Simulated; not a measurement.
# Sb_Mg (0) in a 54-atom cell of MgO (Fm-3m), part 2 of 2

One charge state (0) of a substitutional impurity in MgO (Fm-3m), run in a cell of 54 host atoms with 1 Mg taken out and 1 Sb put in.

Plane-wave PAW DFT, r2SCAN; relaxation and single points of a defect supercell.

So far: Starting point; Relaxation, r2SCAN.

**3. Single point on the relaxed structure**

Level of this step: plane-wave PAW DFT, r2SCAN; single point of a neutral defect supercell on the structure relaxed with r2SCAN; PAW set soft_1.

Defect states can disperse in a cell of this size, so the energy is taken again at a 2×2×2 shifted mesh, on the relaxed structure. This run also reports how far each state near the gap is spread, and the spin density at the nuclei.

The sampling is now a 2×2×2 shifted mesh.

File q0_M1.point/input.yaml:

```yaml
crystal:
  checkpoint: "../q0_M1.relax.run"
  host: checkpoint
basis:
  ecutwfc: 500
  xc_grid: 2
hamiltonian:
  xc: r2scan
  pseudopotentials: { kind: paw, paw: { folder: soft_1 } }
kpoints:
  mp_grid: { grid: [2, 2, 2], shift: [0.5, 0.5, 0.5] }
magnetization:
  spin_polarized: true
  initial_magnetization: 1
  spin_locking: { lock_magnetization: hard }
scf:
  occupations: { method: fermi_dirac, width: 0.01 }
  max_iter: 80
output:
  forces: true
  eigenvalues: true
  charged_corrections:
    epsilon: 3.24
    static_epsilon: 10.37
    defect_position: [0.666667, 0.666667, 0.333333]
  eigenstates: { localisation: true }
  populations: true
  efg: {}
  band_densities: [{ bands: [v1, v1] }, { bands: [c1, c1] }]
  write_density: true
  write_potential: true
  volumetric_format: npy
  elf: true
checkpoint:
  read: "../q0_M1.relax.run"
  write: "../q0_M1.point.run"
  compress: false
  write_wavefunctions: false
  write_every: 100000
```

On the command line:

```sh
$ dft run input.yaml --threads 4 --pin off --max-ram 7536MiB --backend cpu --events-out ev --progress --plain --runs-dir out
```

Numbers of over 12 decimals in the logs are rounded to 6 here.

Log:

```text
[...]
crystal.checkpoint: the structure is that of <dir>, a `relax` run, at its step 8: its result, under r2scan at a charge of 0 e; 54 atoms read, 0 with a starting moment; crystal.structure_sha256 for this input is
Sb: output.efg is read without spin–orbit coupling, which moves field gradients at and beside such atoms by some per cent and up to a factor of two; PAW files take it under magnetization.noncollinear and magnetization.spin_orbit
[...]
Crystal: 54 atoms, lattice volume = 502.776 Å³
Basis set: ecut = 500 eV, 12675 PW (Γ), exchange–correlation on 144×144×144 points (8 copies of the dense FFT grid, shifted against one another)
Bands: 273, of which v1, the nominal top of the filled ones, is band 219 counted from 1 (218 counted from 0)
Symmetry: 1 space group operations
[...]
k-points: 4 of 8 (time reversal used)
[...]
Stability of the state it starts from, as read at its close in the collinear treatment: not read, because the mixer in use, unlike msr1, does not test its closes by its own steps (another_mixer); its run was given moments
Starting moments: Σ|m| = 1 μB on 54 of 54 sites; this step starts from the density that it was given
[...]
SCF iter   9: F=-72017.492176 eV  HF=-72017.492176 eV  |F-HF|=1.30e-9  |Δ(HF+E_count)|=   8.00e-9  Δρ=1.40e-6 (↑1.40e-6 ↓1.32e-6)  dr2=2.34e-8  dr2_τ=4.54e-10  dr2_m=3.50e-10  M=1.000 μB ∫|m|=1.132 μB  ethr=2.29e-11  ⟨swp⟩=11.1  Hψ=13307  notcnv=0
SCF 1 converged in 9 iterations: F = -72017.492176 eV  dr2 = 2.34e-8
[...]
this state was not tested for a lower state beside it, because the mixer in use, unlike msr1, does not test its closes by its own steps (another_mixer; see scf.mixing.algorithm and scf.lower_state_search)
SCF converged after 9 iterations
Magnetization: 1.0000 μB (219.0000 up, 218.0000 down)
Absolute magnetization: 1.1312 μB (∫|ρ↑−ρ↓|, with the PAW one-centre terms)
[...]
Per-site moments (μB) at R_I (Å): [(0.000933906, 0.809183), (0.00312913, 0.850776), (0.000142413, 0.864331), [... 51 left out ...]
Free energy (F): -72017.492176 eV
[...]
Internal energy: -72017.492176 eV  (E = F + TS)
E sigma→0 (E₀):  -72017.492176 eV
Fermi energy:    13.657998 (↑ 13.723182, ↓ 12.324097) eV
[...]
--- Forces (eV/Å), atoms counted from 1 ---
  atom   1  Mg     0.00540188     0.00540946    -0.02912151
  atom   2  O      0.00764287     0.00826179    -0.00114351
  [... 12 atoms left out ...]
  atom  15  Mg     0.00896054    -0.02992479    -0.03658909
  [... 12 atoms left out ...]
  atom  28  O      0.00596128     0.00673621    -0.17457135
  [... 3 atoms left out ...]
  atom  32  O      0.01230846    -0.15797249     0.01272431
  [... 1 atom left out ...]
  atom  34  O      0.16943551    -0.00521571    -0.00539410
  [... 9 atoms left out ...]
  atom  44  O     -0.16985574     0.00754893     0.00807036
  atom  45  Mg     0.04478464    -0.00957819     0.04009859
  atom  46  O     -0.00341758     0.17281478    -0.00383721
  [... 2 atoms left out ...]
  atom  49  Mg     0.03429678     0.03746110    -0.00732813
  atom  50  O     -0.00833700    -0.00909169     0.15243297
  atom  51  Sb    -0.00588789    -0.01249805     0.00436366
  [... 3 atoms left out ...]
  max |Σ_I F_I| component: 2.19e-2 eV/Å
--- PAW observables at the nuclei: V_zz in 10²¹ V/m², potentials from the cell's mean, atoms counted from 1 ---
  [... 28 lines on atoms farther from the defect left out ...]
  atom  15  Mg V_zz =    -0.597406   η = 0.7172   by run symmetry: allowed
            electrostatic potential = -1105.945309 V   contact ρ = 7811.480613 e/Å³   contact ρ_s (e/Å³): all electrons +0.041788, valence +0.042256
  [... 24 lines on atoms farther from the defect left out ...]
  atom  28  O  V_zz =    -1.933494   η = 0.2878   by run symmetry: allowed
[...]
atom  32  O  V_zz =    -1.946074   η = 0.2349   by run symmetry: allowed
[...]
atom  34  O  V_zz =    -1.979337   η = 0.2347   by run symmetry: allowed
[...]
atom  44  O  V_zz =    -2.000220   η = 0.2336   by run symmetry: allowed
[...]
atom  45  Mg V_zz =    -0.620318   η = 0.6204   by run symmetry: allowed
[...]
atom  46  O  V_zz =    -1.934482   η = 0.2752   by run symmetry: allowed
[...]
atom  49  Mg V_zz =    -0.632493   η = 0.5934   by run symmetry: allowed
[...]
atom  50  O  V_zz =    -1.902134   η = 0.2430   by run symmetry: allowed
[...]
atom  51  Sb V_zz =   -68.278626   η = 0.0043   by run symmetry: allowed
[...]
--- Band table (eV; the first three rows and the last of 8) ---
[...]
[... further k-points left out ...]
--- Löwdin populations: 54 sites ---
  site symbol       q [e]    m [muB]
     0     Mg      8.4319     0.0011
     1      O      7.4287     0.0022
  [... 12 atoms left out ...]
    14     Mg      8.4362     0.0029
  [... 12 atoms left out ...]
    27      O      7.2992     0.0498
  [... 3 atoms left out ...]
    31      O      7.3024     0.0509
  [... 1 atom left out ...]
    33      O      7.3071     0.0534
  [... 9 atoms left out ...]
    43      O      7.3033     0.0545
    44     Mg      8.4369     0.0038
    45      O      7.3040     0.0505
  [... 2 atoms left out ...]
    48     Mg      8.4372     0.0040
    49      O      7.3052     0.0483
    50     Sb     14.2569     0.5983
  [... 3 atoms left out ...]
  spilling = 0.008461 (of n_electrons = 437.000000)
--- Band densities, each state counted as filled ---
  window                                       electrons  max residual (eV)  cut levels
  bands: [v1, v1]                    1.000000 + 1.000000             1.1e-4           0
  bands: [c1, c1]                    1.000000 + 1.000000             1.2e-4           0
```

The job ended after 2.1 min (4 threads of Arm Neoverse V2, shared host; peak memory 3.9 GiB).

The column dr2 measures how far the density is from self-consistency, as an energy; F and HF (Harris–Foulkes) agree once it is small.

Under r2SCAN at a 2×2×2 shifted mesh the largest force component on this structure is 0.17 eV/Å, so it isn't at rest in these settings.

States next to the filling edge at the first k-point, on the run's own zero (eigenstates.tsv). The participation number counts the atoms that a state is spread over, of 54; bands count from 0.

| spin | band | energy (eV) | occupation | participation | largest share on | share |
| --- | --- | --- | --- | --- | --- | --- |
| down | 212 | 7.659 | 1.00 | 22.6 | O8 | 0.09 |
| down | 213 | 7.801 | 1.00 | 27.9 | O24 | 0.06 |
| down | 214 | 7.806 | 1.00 | 26.6 | O2 | 0.07 |
| down | 215 | 8.072 | 1.00 | 29.3 | O42 | 0.05 |
| down | 216 | 8.074 | 1.00 | 29.2 | O4 | 0.05 |
| down | 217 | 10.310 | 1.00 | 7.4 | Sb51 | 0.27 |
| down | 218 | 14.116 | 0.00 | 12.0 | Sb51 | 0.24 |
| down | 219 | 14.563 | 0.00 | 6.8 | Sb51 | 0.33 |
| down | 220 | 14.568 | 0.00 | 6.8 | Sb51 | 0.33 |
| down | 221 | 14.772 | 0.00 | 41.2 | Sb51 | 0.09 |
| down | 222 | 16.459 | 0.00 | 49.2 | O26 | 0.03 |
| up | 213 | 7.774 | 1.00 | 29.2 | O12 | 0.05 |
| up | 214 | 7.776 | 1.00 | 29.0 | O2 | 0.06 |
| up | 215 | 8.049 | 1.00 | 29.2 | O42 | 0.05 |
| up | 216 | 8.050 | 1.00 | 29.2 | O2 | 0.05 |
| up | 217 | 9.911 | 1.00 | 7.8 | Sb51 | 0.24 |
| up | 218 | 12.983 | 1.00 | 7.2 | Sb51 | 0.32 |
| up | 219 | 14.357 | 0.00 | 6.7 | Sb51 | 0.34 |
| up | 220 | 14.366 | 0.00 | 6.6 | Sb51 | 0.34 |
| up | 221 | 14.657 | 0.00 | 52.1 | Sb51 | 0.03 |
| up | 222 | 16.417 | 0.00 | 48.6 | O26 | 0.03 |
| up | 223 | 16.841 | 0.00 | 45.0 | O26 | 0.05 |

Under r2SCAN at the first k-point of a 2×2×2 shifted mesh, the highest filled state is spin up, spread over 7 of 54 atoms, and the lowest empty one, 1.13 eV above it, is spin down, spread over 12 of 54 atoms.

Löwdin populations of the atoms near the centre, and their excess over far atoms of the same element, which can also hold differences between inequivalent host sites (the log counts sites from 0):

| atom | distance from the centre (Å) | electrons | excess |
| --- | --- | --- | --- |
| Sb51 | 0.01 | 14.257 | - |
| O28 | 2.29 | 7.299 | -0.128 |
| O44 | 2.29 | 7.303 | -0.124 |
| O50 | 2.29 | 7.305 | -0.122 |
| O46 | 2.29 | 7.304 | -0.124 |
| O32 | 2.29 | 7.302 | -0.125 |
| O34 | 2.30 | 7.307 | -0.121 |
| Mg49 | 2.98 | 8.437 | 0.003 |

The largest moments in the atoms' spheres: Sb51 0.13, O44 0.06, O34 0.06, O32 0.05, O46 0.05, O28 0.05 μB.

Contact couplings A = (2/3) μ0 ge μB gN μN ρs / (2S h), for each element's most abundant magnetic isotope:

| atom | isotope | distance from the centre (Å) | contact spin density (e/Å³) | A (MHz) |
| --- | --- | --- | --- | --- |
| Sb51 | 121Sb | 0.01 | -4.74 | -755.8 |
| O44 | 17O | 2.29 | 0.959 | -86.2 |
| O34 | 17O | 2.30 | 0.951 | -85.5 |
| O46 | 17O | 2.29 | 0.889 | -79.8 |
| O32 | 17O | 2.29 | 0.887 | -79.7 |
| O28 | 17O | 2.29 | 0.861 | -77.3 |
| O50 | 17O | 2.29 | 0.846 | -76.0 |
| O26 | 17O | 3.60 | 0.200 | -18.0 |
| O52 | 17O | 3.62 | 0.165 | -14.8 |
| O2 | 17O | 4.70 | 0.0563 | -5.1 |

Spin density in the ac plane at fractional y = 0.667, through the centre, with atoms of Mg and Sb within 0.45 Å of it.

Ten even steps from '0' (-0.01 e/Å³) to '9' (0.13 e/Å³), each cell a mean:
```
0000000000000000000000000
0000000000000000000000000
0000000000000000000000000
0000000000000000000000000
0000000000000000000000000
0000000000000000000000000
0000000000000000000000000
0000000000000000000000000
0000000000000000000000000
0000000000000000000000000
0000000000000001110000000
0000000000000002332100000
0000000000000002564210000
0000000000000000488521000
0000000000012210258841000
0000000000013542444752100
0000000000013696431232100
0000000000001379620011000
0000000000000147741000000
0000000000000013442000000
0000000000000001221000000
0000000000000000110000000
0000000000000000000000000
0000000000000000000000000
```
Columns run along a (8.9 Å), rows up along c (8.9 Å). Atoms in or near the plane, at fractional coordinates: Mg at (0.01, 0.99), Mg at (0.00, 0.33), Mg at (0.00, 0.67), Mg at (0.33, 0.00), Mg at (0.33, 0.33), Mg at (0.33, 0.67), Mg at (0.67, 0.00), Sb at (0.67, 0.33), Mg at (0.67, 0.67).

Electrostatic potential energy in the ac plane at fractional y = 0.667, through the centre, with atoms of Mg and Sb within 0.45 Å of it. With pseudopotentials it is smooth inside the atoms' cores, unlike the true potential.

Values in eV, 13 rows by 16 columns, each cell a mean:
```
-57 -26   7  10  -3 -45 -36   4  11   4 -35 -51  -6  10   9 -17
  3   3   8  11  11   7   4   8  11  11   8   3   6  10  12  10
  9  11  11   7   2   6  11  12   9   5   5  10  12  11   7   4
-32   5  11   2 -43 -48  -4  11   8 -19 -53 -18   9  10  -4 -48
-68 -19   9   9 -20 -63 -34   6  10  -4 -55 -58  -3  10   5 -39
 -7  -2   9  12  10   0  -2   7  11  10   3  -8   3  10  12   7
 10  11  11  10   9  10  11  10   7   3   5   9  11  11  10   9
-11   9  11   4 -22 -21   5  10   1 -22 -24  -9   9  10  -1 -26
-69 -14   9   7 -36 -73 -32   6   5 -20 -30 -29  -9   9   1 -53
-29 -13   8  11   5 -22 -20   5  11   4 -17 -26 -16   6  10  -2
  9   9  10  11  11  10   9  10  11  11   8   3   3   8  10  11
  4  11  11   7  -6  -2   9  12   9  -1  -6   6  11  10   5  -4
-54  -5  10   5 -40 -66 -19   9   9 -18 -66 -37   5  10   0 -52
```
Columns run along a (8.9 Å; values clipped at the 3rd and 97th percentile), rows up along c (8.9 Å). Atoms in or near the plane, at fractional coordinates: Mg at (0.01, 0.99), Mg at (0.00, 0.33), Mg at (0.00, 0.67), Mg at (0.33, 0.00), Mg at (0.33, 0.33), Mg at (0.33, 0.67), Mg at (0.67, 0.00), Sb at (0.67, 0.33), Mg at (0.67, 0.67).

ELF in the ac plane at fractional y = 0.667, through the centre, with atoms of Mg and Sb within 0.45 Å of it. It is the smooth field of the valence electrons, not physical close to the nuclei.

Ten even steps from '_' (0.03) to '@' (0.52), each cell a mean:
```
--==--__....__--======__....__::==--++..__..____++
==++::__::==::__::==::__..==--__::====__..----....
________::++==..________..==++::__________--++--__
__..::....::--..__..::......--::....::::....----..
__::++==..________..==++::________..--++--..______
__..==++::__..--..__--++--____::::__::++==..__..::
++....::::__==++++--__::::__..**++==__..::..__++++
::++________--==..++..________++::--==________==--
--++::__....__====++--__....__::++==++____..__..++
====..__--==::__::--..__..::..__..==--__..====....
________::++==..________..::::....______..==++--__
__..::....::--..__........::--==++--....__::----..
__::++==..________..::::::==++##%%%%++::..________
__..==++::__..::..__..::--++**++**@@@@**::____..::
++....::::__--++++--__..==****::..==%%@@++..__==++
::++..______::==..++::__==%%##......==@@%%--__==--
--++--__....__========__--%%@@++..__::####--....++
--==..__::==::__::==::__..==@@@@**====**++--::____
________::++==..__________::++@@@@%%##**==::::::__
__..::....::--::__..::::......==**##++==::....::..
__::====..________..==++--______..::--::::..______
__..--++--__..::..__--++==..__::..__..::::..____..
++..__::::__--++++--__::::__..**++==____::..__--++
::++..______::==..==::________++::--==________--==
```
Columns run along a (8.9 Å), rows up along c (8.9 Å). Atoms in or near the plane, at fractional coordinates: Mg at (0.01, 0.99), Mg at (0.00, 0.33), Mg at (0.00, 0.67), Mg at (0.33, 0.00), Mg at (0.33, 0.33), Mg at (0.33, 0.67), Mg at (0.67, 0.00), Sb at (0.67, 0.33), Mg at (0.67, 0.67).

From the caveats of place-levels on the r2SCAN run of this state at a 2×2×2 shifted mesh, each cut to its opening words:

- charge 0 (1 μB): its alignment with the host at atomic sites is doubtful: the cell is too small to show whether the defect's potential has decayed: take a larger one
- charge 0 (1 μB): flagged: stability check not made

**4. Outcome**

```
charge                                                                 : 0
total moment                                                           : 1.00 μB, locked in the input
energy gained in the first finished relaxation of this state as set up : 3.20 eV, from the randomly displaced start
largest displacement from the ideal sites                              : 0.22 Å
neighbours of Sb51                                                     : O 2.28, O 2.29, O 2.29, O 2.29, O 2.30, O 2.30 Å
move of Sb51 off its site                                              : 0.02 Å
highest filled state at the first k-point                              : spin up, spread over 7 of 54 atoms
lowest empty state at the first k-point                                : 1.13 eV above it, spin down, spread over 12 of 54 atoms
```

**Reading.** At charge 0 the cell relaxes by 3.20 eV from its start (a figure that depends in part on that start) in its first finished relaxation; after the last one (r2SCAN) atoms stand up to 0.22 Å from the ideal sites; at the first k-point the highest filled state is spread over 7 of 54 atoms and the lowest empty one lies 1.13 eV above it. place-levels (r2SCAN) holds charge 0 at 1 μB, and puts (+1/0) at 5.30 eV and (0/−1) at 5.52 eV above the valence top, with a gap of 5.68 eV. The energy fell by 3.196 eV from the randomly displaced start; against the sites as typed, O44 ends farthest off, by 0.22 Å, once the mean shift is taken out. Limits: the images are only 8.9 Å apart; r2SCAN makes the gap too small and tends to spread out bound carriers; spin–orbit coupling, which can matter with heavy atoms, is left out; force components of up to 0.17 eV/Å remain in a run at the final settings.

[Logs are printed without paths, hosts, clocks, repeated set-up lines and the standing remarks that a program may print on its own settings, such as how far it seeks lower states.]

[Hosts, paths, dates, database ids (printed as entryN), source tags and the programs' standing remarks are cut or masked in the printed files.]

[A defect's name tells the site on which it was built; relaxed atoms can leave that site.]

[For some hosts the program warned that the k-mesh of the response run may be too coarse for force constants and the static dielectric constant; such warnings are not shown here.]
